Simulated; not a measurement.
# Cs2NaYF6: unfolded bands

Wanted: the spectral function A(k,E) of Cs2NaYF6 along the parent's path. Spin–orbit coupling is left out of the bands unless a step names it.

Program: an electronic-structure code. Level of theory: DFT, LDA, plane-wave PAW, default files, scalar-relativistic, in the first sound run; inputs show where later runs differ. Results are calculated unless marked as measured.

The database entry behind the starting cell has ideal inner coordinates that were not refined, so it need not match the best structure at ambient conditions.

## (1) Set-up

Symmetry: Fm-3m, No. 225, cubic system. The conventional cell has a = 9.075 Å, b = 9.075 Å, c = 9.075 Å, α = 90.00°, β = 90.00°, γ = 90.00°. Nearest to Cs lie 12 F at 3.21 Å. Y has 6 F at 2.27 Å nearest. Nearest to Na lie 6 F at 2.27 Å. Nearest to F lie 1 Y at 2.27 Å and 1 Na at 2.27 Å and 4 Cs at 3.21 Å. Farther neighbours and most contacts between anions are not listed.

Coordinates:

```cif
data_structure
_symmetry_space_group_name_H-M 'Fm-3m'
_symmetry_Int_Tables_number 225
_cell_length_a 9.0750
_cell_length_b 9.0750
_cell_length_c 9.0750
_cell_angle_alpha 90.000
_cell_angle_beta 90.000
_cell_angle_gamma 90.000
_cell_volume 747.38
loop_
_atom_site_label
_atom_site_type_symbol
_atom_site_symmetry_multiplicity
_atom_site_Wyckoff_symbol
_atom_site_fract_x
_atom_site_fract_y
_atom_site_fract_z
_atom_site_occupancy
Cs1 Cs 8 c 0.25000 0.25000 0.75000 1
Y1 Y 4 a 0.00000 0.00000 0.00000 1
Na1 Na 4 b 0.50000 0.00000 0.00000 1
F1 F 24 e 0.00000 0.00000 0.75000 1
```

## (2) Unfolding onto the small cell

The supercell folds the bands of 2 small cells together. Projecting each state on the small cell's wave vectors undoes that and gives the initial-state part of what angle-resolved photoemission maps, without matrix elements.

input.yaml

```yaml
crystal:
  lattice:
    - [0.0, 4.5375, 4.5375]
    - [4.5375, 0.0, 4.5375]
    - [4.5375, 4.5375, 0.0]
  atoms:
    - { symbol: Cs, position: [0.75, 0.75, 0.75] }
    - { symbol: Cs, position: [0.25, 0.25, 0.25] }
    - { symbol: "Y", position: [0.0, 0.0, 0.0] }
    - { symbol: Na, position: [0.5, 0.5, 0.5] }
    - { symbol: F, position: [0.75, 0.75, 0.25] }
    - { symbol: F, position: [0.25, 0.25, 0.75] }
    - { symbol: F, position: [0.75, 0.25, 0.75] }
    - { symbol: F, position: [0.25, 0.75, 0.75] }
    - { symbol: F, position: [0.25, 0.75, 0.25] }
    - { symbol: F, position: [0.75, 0.25, 0.25] }
kpoints:
  mp_grid: { grid: [6, 6, 6] }
  band_path:
    path:
      - [[0.0, 0.0, 0.0], [0.5, 0.0, 0.5], [0.625, 0.25, 0.625]]
      - [[0.375, 0.375, 0.75], [0.0, 0.0, 0.0], [0.5, 0.5, 0.5], [0.5, 0.25, 0.75], [0.5, 0.0, 0.5]]
    npoints: 8
scf:
  occupations: { method: fermi_dirac, width: 0.02 }
  n_extra_bands: 11
hamiltonian:
  xc: lda
  pseudopotentials: { kind: paw }
output:
  forces: true
  stress: true
  dos:
    projected: true
    de: 0.05
    e_range: [-30, 12]
    nscf_kmesh: { grid: [8, 8, 8] }
  fatbands: true
  eigenstates:
    kpoints:
      - [0.0, 0.0, 0.0]
      - [0.0625, 0.0, 0.0625]
      - [0.125, 0.0, 0.125]
      - [0.1875, 0.0, 0.1875]
      - [0.25, 0.0, 0.25]
      - [0.3125, 0.0, 0.3125]
      # [... 45 more points ...]
      - [-0.375, -0.375, 0.0]
      - [-0.4375, -0.4375, 0.0]
    e_range: [-7.0, 6.0]
    unfold: { supercell_matrix: [[0, 1, 1], [1, 0, 1], [1, 1, 0]] }
```

The run is started by

```sh
$ dft run input.yaml --threads 4 --pin off --max-ram 8192MiB --backend cpu --events-out ev --progress --plain --runs-dir out
```

Numbers of over 12 decimals in the logs are rounded to 6 here.

The program printed:

```text
scf.n_extra_bands = 11 over 40 filled bands (N_el = 80.0): the run solves 51 bands
Engine: dft, x86_64-unknown-linux-gnu
Pseudopotentials: kind: paw
Pseudopotential: Cs, paw, valence charge 9, recommended cutoff 420 eV (normal), Cs.paw
Pseudopotential: Y, paw, valence charge 11, recommended cutoff 420 eV (normal), Y.paw
Pseudopotential: Na, paw, valence charge 9, recommended cutoff 420 eV (normal), Na.paw
Pseudopotential: F, paw, valence charge 7, recommended cutoff 420 eV (normal), F.paw
Functional definition: SPW92
  exchange = slater_x
  correlation = pw_c
Crystal: 10 atoms, lattice volume = 186.844 Å³
Basis set: ecut = 420 eV, 3695 PW (Γ)
Bands: 51, of which v1, the nominal top of the filled ones, is band 40 counted from 1 (39 counted from 0)
Symmetry: 48 space group operations
Space group: Fm-3m (ITA 225), of the structure as read, at distance tolerance 5.7e-5 Å
k-points: 16 of 216
Non-local potential: Cs, projectors of the file, l = 0: 3, l = 1: 2, l = 2: 2, l = 3: 2
Non-local potential: Y, projectors of the file, l = 0: 3, l = 1: 2, l = 2: 2, l = 3: 1
Non-local potential: Na, projectors of the file, l = 0: 3, l = 1: 2, l = 2: 1
Non-local potential: F, projectors of the file, l = 0: 2, l = 1: 2, l = 2: 1
PAW form: soft (Blöchl's): semilocal exchange-correlation on the pseudo side does not see the compensation charge
PAW frozen core: Cs, regenerated for the run's functional, and the local potential with it (the file was generated under x = pbe(κ = 0.804, μ = 0.219515), c = pbe(β = 0.066725))
PAW frozen core: Y, regenerated for the run's functional, and the local potential with it (the file was generated under x = pbe(κ = 0.804, μ = 0.219515), c = pbe(β = 0.066725))
PAW frozen core: Na, regenerated for the run's functional, and the local potential with it (the file was generated under x = pbe(κ = 0.804, μ = 0.219515), c = pbe(β = 0.066725))
PAW frozen core: F, regenerated for the run's functional, and the local potential with it (the file was generated under x = pbe(κ = 0.804, μ = 0.219515), c = pbe(β = 0.066725))
PAW one-centre angular grid: Cs, 194 points (default); XC on 64 Gauss nodes
PAW one-centre angular grid: Y, 590 points (default); XC on 64 Gauss nodes
PAW one-centre angular grid: Na, 110 points (default); XC on 64 Gauss nodes
PAW one-centre angular grid: F, 110 points (default); XC on 64 Gauss nodes
Initial density: superposition of atomic densities (neutral atoms: chi_scale 0, normalization atom), corrected by the library's trained network
Initial wavefunctions: pseudopotential atomic-orbital guess
Functional: x = slater, c = lda
SCF iter   1: F=—  HF=-21001.061084 eV  |F-HF|=—  |Δ(HF+E_count)|=         —  Δρ=1.67e-2  dr2=3.95e-1  ethr=1.77e-3  ⟨swp⟩=7.2  Hψ=3613  notcnv=0
preconditioner: auto → Resta (q_TF=auto, 2.369 Å⁻¹)  ε∞=3.1  [insulator: Δε(μ)=6.373 eV  Ē_g=16.459 eV  σ=0.020 eV  W_gap=1.00  n_scr=50 (ndim 8)  ℏωp=23.7 eV  f_vac=0.036  D(μ)=0.00/eV (n_scr^D=0)  ε∞_Penn≈3.1]
SCF iter   2: F=—  HF=-21000.962469 eV  |F-HF|=—  |Δ(HF+E_count)|=   9.86e-2  Δρ=6.17e-3  dr2=2.77e-2  ethr=4.93e-4  ⟨swp⟩=2.2  Hψ=1593  notcnv=0  defer=54
SCF iter   3: F=—  HF=-21000.954826 eV  |F-HF|=—  |Δ(HF+E_count)|=   7.64e-3  Δρ=1.81e-3  dr2=3.71e-3  ethr=3.46e-5  ⟨swp⟩=2.0  Hψ=1371  notcnv=0  defer=54
SCF iter   4: F=—  HF=-21000.953949 eV  |F-HF|=—  |Δ(HF+E_count)|=   8.77e-4  Δρ=3.51e-4  dr2=1.45e-4  ethr=4.63e-6  ⟨swp⟩=1.5  Hψ=928  notcnv=0  defer=54
SCF iter   5: F=—  HF=-21000.953932 eV  |F-HF|=—  |Δ(HF+E_count)|=   1.72e-5  Δρ=6.69e-5  dr2=5.56e-6  ethr=1.82e-7  ⟨swp⟩=2.0  Hψ=957  notcnv=0  defer=54
SCF iter   6: F=—  HF=-21000.954059 eV  |F-HF|=—  |Δ(HF+E_count)|=   1.27e-4  Δρ=7.99e-6  dr2=6.88e-8  ethr=1.25e-10  ⟨swp⟩=9.8  Hψ=4007  notcnv=0
SCF iter   7: F=-21000.954059 eV  HF=-21000.954059 eV  |F-HF|=2.47e-9  |Δ(HF+E_count)|=   7.21e-8  Δρ=1.16e-6  dr2=2.63e-9  ethr=8.60e-11  ⟨swp⟩=2.0  Hψ=2491  notcnv=0
SCF 1 converged in 7 iterations: F = -21000.954059 eV  dr2 = 2.63e-9
  greatest PAW one-centre occupation: 0.999 electrons in one spin orbital (limit 2), on the Na atom at site 3 (counted from 0), in its partial waves of l = 0
NSCF: frozen V_eff on 50 k-points
NSCF: frozen V_eff on 29 k-points
[...]
SCF converged after 7 iterations
Free energy (F): -21000.954059 eV
Harris-Foulkes:  -21000.954059 eV  (|F-HF|=2.47e-9)
Internal energy: -21000.954059 eV  (E = F + TS)
E sigma→0 (E₀):  -21000.954059 eV
Fermi energy:    5.236068 eV
--- Per-component energies (eV) ---
  E_band       = -605.069684
  E_kinetic    = 1937.699802
  E_local      = -6257.998671  (includes V_loc(G=0)·N_el)
  E_nonlocal   = 688.386635
  E_hartree    = 2339.929168
  E_xc         = -1025.572584
  E_vxc        = -1109.994546  (∫ρ·V_xc dr)
  E_paw        = -13897.990928  (= ΣΔE_a)
  E_vpaw       = -543.033861  (= ΣTr[D̂ρ^β])
  E_aug_tail   = 0.012069  (compensation charges beyond the density's cutoff)
  E_ewald      = -4787.110649
  E_core_change = 1.691099  (= ΣΔE_core)
  E_smearing   = -0.000000  (= −TS)
  E_closure    = -0.000000  (closes the sum)
  Σ components = -21000.954059   (vs F -21000.954059, Δ=0.00e0)
--- Forces (eV/Å), atoms counted from 1 ---
  atom   1  Cs     0.00000000    -0.00000000     0.00000000
  atom   2  Cs     0.00000000     0.00000000     0.00000000
  atom   3  Y     -0.00000000     0.00000000    -0.00000000
  atom   4  Na     0.00000000     0.00000000     0.00000000
  atom   5  F     -0.00000000    -0.00000000     1.29201013
  atom   6  F      0.00000000     0.00000000    -1.29201013
  atom   7  F     -0.00000000     1.29201013    -0.00000000
  atom   8  F      1.29201013     0.00000000    -0.00000000
  atom   9  F      0.00000000    -1.29201013    -0.00000000
  atom  10  F     -1.29201013    -0.00000000    -0.00000000
  max |Σ_I F_I| component: 1.33e-15 eV/Å
--- Stress (GPa, compression-positive) ---
       -6.696557       0.000000       0.000000
        0.000000      -6.696557       0.000000
       -0.000000       0.000000      -6.696557
  P = ⅓ Tr σ = -6.6966 GPa (-66.966 kbar)
--- Band table (eV; the first three rows and the last of 16) ---
  k-point 0: bands = [... 36 lower, 1.8337, 1.8698, 1.8698, 1.8698, 8.5261, 9.2458, 9.2458, 9.2458, ... 7 higher]
  k-point 1: bands = [... 36 lower, 1.8045, 1.8363, 1.8363, 1.8439, 8.8471, 9.2611, 9.2625, 9.2625, ... 7 higher]
  k-point 2: bands = [... 36 lower, 1.7444, 1.7734, 1.7741, 1.7741, 9.2957, 9.2957, 9.3076, 9.6515, ... 7 higher]
  k-point 15: bands = [... 36 lower, 1.6067, 1.6181, 1.6972, 1.8305, 9.3586, 9.3905, 9.4098, 10.6073, ... 7 higher]
```

Run time: 12 s. Hardware: 4 threads of Intel Xeon Platinum 8488C (Sapphire Rapids), shared host; peak memory 0.7 GiB; 46 s of CPU time.

In the SCF lines HF is the Harris–Foulkes energy and dr2 the Hartree energy of the density residual, in eV; the loop may stop once dr2 is under the threshold and the program's other checks hold. Hψ counts applications of the Hamiltonian.

This step gave:

- free energy: -21000.9541 eV
- Fermi energy: 5.236 eV
- symmetry operations: 48
- pressure: -6.697 GPa
- gap on the k-mesh: 6.656 eV
- zero of energy: valence-band maximum
- share of occupied states in no projected shell: 0.0041 of the occupied states in the window
- gap on the path: 6.656 eV
- least direct gap on the path: 6.656 eV
- valence top on path: 0 eV

A(k,E), total over k along the path and E. Zero: valence-band maximum.

Values in eV⁻¹, 12 rows by 16 columns, each cell a mean:
```
1.7 1.7 1.3 0.9 0.9 1.1 1.6 1.8 1.5 0.6 2.6 0.8 0.5 1.9 1.3 0.9
2.0 2.0 1.3 1.3 1.4 1.4 2.1 2.1 1.8 1.3 1.2 1.2 1.3 1.2 1.2 1.4
0.7 0.1 0.0 0.0 0.0 0.0 0.2 0.7 0.1 0.0 0.1 0.0 0.0 0.0 0.0 0.0
0.0 0.0 0.0 0.0 0.0 0.0 0.0 0.0 0.0 0.0 0.0 0.0 0.0 0.0 0.0 0.0
0.0 0.0 0.0 0.0 0.0 0.0 0.0 0.0 0.0 0.0 0.0 0.0 0.0 0.0 0.0 0.0
0.0 0.0 0.0 0.0 0.0 0.0 0.0 0.0 0.0 0.0 0.0 0.0 0.0 0.0 0.0 0.0
0.0 0.0 0.0 0.0 0.0 0.0 0.0 0.0 0.0 0.0 0.0 0.0 0.0 0.0 0.0 0.0
0.1 0.1 0.0 0.0 0.1 0.1 0.1 0.1 0.1 0.1 0.1 0.1 0.0 0.1 0.1 0.1
3.2 2.0 1.7 2.0 2.6 2.3 2.5 3.2 2.5 2.8 2.9 2.8 2.2 2.2 2.8 2.8
5.7 6.1 5.9 5.5 4.1 5.1 5.7 5.6 5.3 4.0 4.4 4.2 5.3 5.1 4.2 4.2
0.2 0.5 0.6 1.2 1.6 1.3 0.4 0.1 0.8 1.7 1.5 1.6 1.2 1.0 1.5 1.4
0.0 0.0 0.0 0.0 0.0 0.0 0.0 0.0 0.0 0.0 0.0 0.0 0.0 0.0 0.0 0.0
```
Columns: k along the path (Å⁻¹) from 0 to 5.23 (not evenly spaced); rows upwards: E (eV) from -3.33 to 8.95.

Electronic bands along the path, in eV, zero at the valence-band maximum; v1 is the highest filled band, c1 the lowest empty one:

```tsv
point	v4	v3	v2	v1
Γ	-0.04	0.00	0.00	0.00
halfway	-0.15	-0.10	-0.10	0.00
X	-0.29	-0.17	-0.17	-0.01
halfway	-0.29	-0.21	-0.18	-0.01
U	-0.26	-0.22	-0.22	-0.03
jump to K	-0.26	-0.22	-0.22	-0.03
halfway	-0.17	-0.08	-0.07	-0.06
Γ	-0.04	0.00	0.00	0.00
halfway	-0.10	-0.06	-0.06	-0.06
L	-0.15	-0.15	-0.13	-0.13
halfway	-0.24	-0.22	-0.10	-0.09
W	-0.32	-0.28	-0.09	-0.09
halfway	-0.23	-0.22	-0.22	-0.02
X	-0.29	-0.17	-0.17	-0.01
```

Of the projections kept (Cs p, Y d, F p, not projected), the largest for each band there; the rest of the weight can lie on other orbitals:

```tsv
point	v4	v3	v2	v1
Γ	F p 0.95	F p 1.00	F p 1.00	F p 1.00
X	F p 0.98	F p 0.93	F p 0.93	F p 1.00
U	F p 0.97	F p 0.95	F p 0.95	F p 0.97
K	F p 0.97	F p 0.95	F p 0.95	F p 0.97
Γ	F p 0.95	F p 1.00	F p 1.00	F p 1.00
L	F p 0.95	F p 0.95	F p 0.95	F p 0.95
```

Peaks of A(k,E) at the labelled points: for each region the eleven nearest the zero at most, each over 6 % of that point's highest, and the highest may be left out; weight and spread sum the levels within three half widths or 0.3 eV, so near peaks share levels. Peaks of the spectral function:

```tsv
point	weight on	E (eV)	A (1/eV)	weight near the peak	rms spread of levels (eV)
Γ	total	-0.69	18.78	2.974	0.02
Γ	total	-0.39	19.69	3.024	0.01
Γ	total	-0.03	19.5	2.995	0.001
Γ	total	6.67	6.093	0.982	0
Γ	total	7.37	11.3	1.827	0
Γ	total	8.07	12.51	1.955	0
X	total	-1.85	1.987	0.295	0
X	total	-1.25	5.007	0.735	0.014
X	total	-0.87	13.62	3.012	0.057
X	total	-0.77	9.056	4.273	0.147
X	total	-0.53	9.7	5.866	0.177
X	total	-0.31	19.35	4.968	0.105
X	total	7.55	6.821	1.414	0.033
X	total	8.51	6.692	1.064	0.002
M	total	-1.85	4.656	0.705	0
M	total	-1.35	7.732	2.265	0.056
M	total	-1.25	9.328	2.265	0.056
M	total	-0.77	12.57	2.727	0.109
M	total	-0.53	5.671	3.134	0.169
M	total	-0.17	12.68	3.293	0.101
M	total	-0.01	7.621	3	0.084
M	total	7.55	8.003	1.586	0.031
M	total	8.51	5.979	0.936	0.001
R	total	-1.85	6.214	0.986	0
R	total	-1.25	12.6	1.955	0
R	total	-0.49	19.2	3.028	0.027
R	total	0.01	19.03	3.005	0.002
R	total	7.37	7.223	1.173	0
R	total	8.79	18.13	2.956	0
```

Edge weights, by row:

```tsv
state (among the solved points)	E (eV)	k1	k2	k3	weight
valence top	0	0.5	0.5	0.5	1
conduction bottom	6.656	0	0	0	0.982
conduction bottom	6.656	0.5	0.5	0.5	0.018
```

The DOS has structure finer than the step of the table below, so its rows give means over 2 eV, whole bins alone (the curve runs from -21.3 to 10.0 eV). Peaks (eV: height): total -19.8: 60, -17.2: 39.8, -0.2: 38.1, 7.4: 39.7; F 2p -1.7: 7.32, -1.4: 21.3, -0.5: 35.2, -0.2: 36.6; Cs 5p -4.2: 22.6, -4.0: 22.8; Y 4d 7.4: 32.5; Cs 6p -0.7: 1.30, -0.2: 1.08, 7.4: 0.229.

* holds the states left over by the projection beside any projected weight of its own, shared among the starred shells. The DOS by E, zero at the valence-band maximum; means over each step; 7 of 14 lines; values in states/eV/cell:

```tsv
E (eV)	total	F 2p	Cs 5p	Y 4d	Cs 6p	Y 5p*	Cs 6s
-20	3.00	0.0319	0.00253	3.5e-4	0	0	0.0409
-18	11.0	0.0332	0.00249	0.163	0	0	0.0723
-16	0.00267	0	0	0	0	0	1.8e-6
-14	0	0	0	0	0	0	0
-12	0	0	0	0	0	0	0
-10	0	0	0	0	0	0	0
-8	0	0	0	0	0	0	0
-6	0	0	0	0	0	0	0
-4	6.00	0.361	5.47	0.0772	0	0.00371	0.0288
-2	3.99	3.50	0	0.265	0.0334	0.0168	0.0269
0	14.0	13.2	0	0.206	0.399	0.105	0.0512
2	0	0	0	0	0	0	0
4	0	0	0	0	0	0	0
6	0.0229	4.1e-4	0	2.6e-4	1.7e-4	1.6e-4	0.0143
8	5.37	0.406	0	2.78	0.0475	0.495	0.572
```

This run's widths, added to any smearing of the DOS itself: Gaussian 0.35 eV, Lorentzian 0.2 eV plus 0.03 an eV of depth. The intensity by binding energy, zero at the valence-band maximum; values in % of the maximum within 13 eV:

```tsv
binding energy (eV)	21.2 eV	150 eV	1486.7 eV	5414.7 eV
-1	2.35	2.21	0.817	0.316
0	57.9	58.5	14.6	2.26
1	53.9	50.2	14.8	2.82
2	9.60	8.18	3.57	1.59
3	5.00	1.50	4.58	4.31
4	85.6	9.63	90.6	90.7
5	8.16	1.25	8.52	8.38
6	1.56	0.413	1.72	1.60
7	0.694	0.287	0.883	0.766
8	0.402	0.250	0.651	0.523
9	0.265	0.246	0.593	0.445
10	0.190	0.266	0.621	0.444
11	0.143	0.311	0.720	0.499
12	-	0.391	0.911	0.621
13	-	0.532	1.26	0.857
14	-	0.800	1.93	1.34
15	-	1.40	3.52	2.52
16	-	3.26	9.15	7.13
17	-	16.6	59.0	51.4
18	-	43.5	59.5	31.6
19	-	26.6	54.4	26.3
20	-	13.8	50.5	28.3
21	-	2.83	8.52	4.78
```

Maxima picked by a test of local sharpness, so broad peaks and shoulders can be missing; peaks within 0.45 eV of a curve's cut are left out. Valence peaks, by row:

```tsv
photon energy (eV)	binding energy (eV)	height (% of the maximum within 13 eV)	main shell	its share (%)
21.2	4.128	94.59	Cs 5p	95.23
21.2	0.378	100	F 2p	97.44
150	18.08	44.52	Na 2p	72.48
150	4.128	10.82	Cs 5p	65.04
150	0.378	100	F 2p	99.56
1487	19.73	63.26	Y 4p	51.84
1487	18.73	60.02	F 2s	70.85
1487	17.38	86.72	Y 4p	36.06
1487	4.128	100	Cs 5p	98.05
1487	0.428	25.26	F 2p	92.21
5415	19.73	35.21	Y 4p	61.52
5415	18.73	28.19	F 2s	65.23
5415	17.28	65.75	Cs 5s	53.39
5415	4.128	100	Cs 5p	99.39
```

The intensity has structure finer than the step of the table below, so its rows give means over 1 eV, whole bins alone (the curve runs from -21.3 to 1.45 eV). Peaks (eV: height): Y L-beta2 -18.7: 27.0, -1.1: 99.9; F K -0.4: 99.4.

Shapes are the site's partial DOS without matrix elements, which overweights lines from ligand s bands. The intensity by emission energy less the core level's binding energy, zero at the valence-band maximum; means over each step; values in % of the unpolarised maximum:

```tsv
emission energy less the core level's binding energy (eV)	Y L-beta2	F K
-20	12.1	0.155
-19	24.2	0.119
-18	21.7	0.144
-17	12.3	0.0998
-16	6.05	0.0395
-15	3.32	0.0325
-14	2.25	0.0339
-13	1.79	0.0380
-12	1.61	0.0442
-11	1.60	0.0528
-10	1.74	0.0649
-9	2.06	0.0822
-8	2.67	0.109
-7	3.89	0.153
-6	6.87	0.245
-5	15.6	0.914
-4	23.8	2.51
-3	26.1	1.44
-2	59.4	12.6
-1	94.0	60.3
0	50.9	58.7
```

Window up to 10.0 eV. Shell moments, by row:

```tsv
element	shell	occupied states an atom	centre of occupied part (eV)	rms width of occupied part (eV)	centre up to the window's top (eV)	rms width up to the window's top (eV)
Cs	5s	1.908	-17.18	0.1917	-17.18	0.1917
Cs	6s	0.2201	-10.36	8.519	5.506	8.027
Cs	5p	5.479	-4.152	0.4803	-4.152	0.4803
Cs	6p	0.4324	-0.5267	0.3168	0.7674	3.191
Y	5s	0.3467	-10.52	8.331	3.913	9.395
Y	4p	5.892	-18.64	1.127	-18.64	1.127
Y	5p*	0.2516	-0.7513	0.6925	8.362	2.739
Y	4d	1.424	-5.418	7.222	5.426	6.008
Na	3s	0.2821	-10.52	8.286	2.353	10.36
Na	2p	5.98	-18.14	0.373	-18.14	0.373
Na	3p*	0.1708	-0.7675	0.7228	8.6	2.341
F	2s	1.897	-18.48	1.737	-17.53	5.282
F	2p	5.697	-0.7756	1.309	-0.5269	1.951
```

Broadened DOS, unweighted empty DOS against E, zero at the valence-band maximum; read off at these points:

```tsv
E (eV)	broadened DOS, unweighted empty DOS (states/eV/cell)
6.000	4.8e-5
6.250	0.00156
6.500	0.0228
6.750	0.156
7.000	1.43
7.250	6.93
7.447	11.3
7.500	11.1
7.750	5.59
8.000	1.89
8.250	2.31
8.500	4.02
8.750	6.18
9.000	7.94
9.147	8.20
9.250	7.93
```

Recipe: projected DOS times atomic cross section and asymmetry factor (unpolarised light, 54.7° from the beam), occupied states only, Fermi edge at 20 K, a Lorentzian width of 0.2 eV growing by 0.03 eV per eV of binding energy, and a resolution of 0.35 eV. Curves are cut 10 eV under the photon energy, above any shell that the free atom's threshold puts out of reach, or at the lower edge of the window: 11.2 eV at 21.2 eV, 21.3 eV at 150 eV, 21.3 eV at 1486.7 eV and 21.3 eV at 5414.7 eV. A star in tables and legends marks shells that hold the states left over by the projection (0.4 % of the filled ones), a stand-in for orbitals that the files don't project on. Matrix elements of the solid and inelastic losses aren't modelled, nor non-dipole terms, which matter above 3 keV.

Share of each shell in the spectrum's area (%), by photon energy:

```tsv
shell	21.2 eV	150 eV	1486.7 eV	5414.7 eV
Cs 5s	0.0	1.4	9.0	18.6
Cs 5p	37.6	2.6	23.6	35.9
Y 4p	0.0	3.0	22.8	22.5
Y 4d	3.9	0.6	1.1	0.3
Na 2p	0.0	20.4	4.9	1.1
F 2s	0.0	18.9	30.1	19.5
F 2p	58.4	53.1	8.1	1.5
```

States with weight above 0.08 nearest the zero at Γ of the zone, within the window kept, -1.9 to 9.0 eV (levels that the program groups as degenerate share a row):

```tsv
E (eV)	weight, total
-0.70	2.95
-0.39	3.00
-0.04	2.99
6.66	0.98
7.38	1.83
8.06	1.96
```

States with weight above 0.08 nearest the zero at X of the zone, within the window kept, -1.9 to 9.0 eV (levels that the program groups as degenerate share a row):

```tsv
E (eV)	weight, total
-1.86	0.29
-1.25	0.70
-0.88	1.96
-0.78	0.30
-0.76	0.75
-0.54	1.00
-0.54	0.26
-0.34	1.71
-0.29	1.85
-0.17	0.15
```

States with weight above 0.08 nearest the zero at M of the zone, within the window kept, -1.9 to 9.0 eV (levels that the program groups as degenerate share a row):

```tsv
E (eV)	weight, total
-1.37	0.99
-1.26	0.98
-1.25	0.30
-0.78	1.70
-0.76	0.25
-0.54	0.74
-0.34	0.29
-0.29	0.15
-0.17	1.85
-0.01	1.00
```

States with weight above 0.08 nearest the zero at R of the zone, within the window kept, -1.9 to 9.0 eV (levels that the program groups as degenerate share a row):

```tsv
E (eV)	weight, total
-1.86	0.99
-1.25	1.96
-0.49	2.97
0.00	3.00
7.38	1.17
8.78	2.96
```

At this level the gap is 6.66 eV on the path.

[end of part 1 of 2]

[Logs are printed without paths, hosts, clocks, repeated set-up lines and the standing remarks that a program may print on its own settings, such as how far it seeks lower states.]

[Hosts, paths, dates, database ids (printed as entryN), source tags and the programs' standing remarks are cut or masked in the printed files.]

[Maps of the electrostatic potential energy from the program leave out the sawtooth potential of an applied field or a dipole correction, so their vacuum need not be flat; work functions include it.]
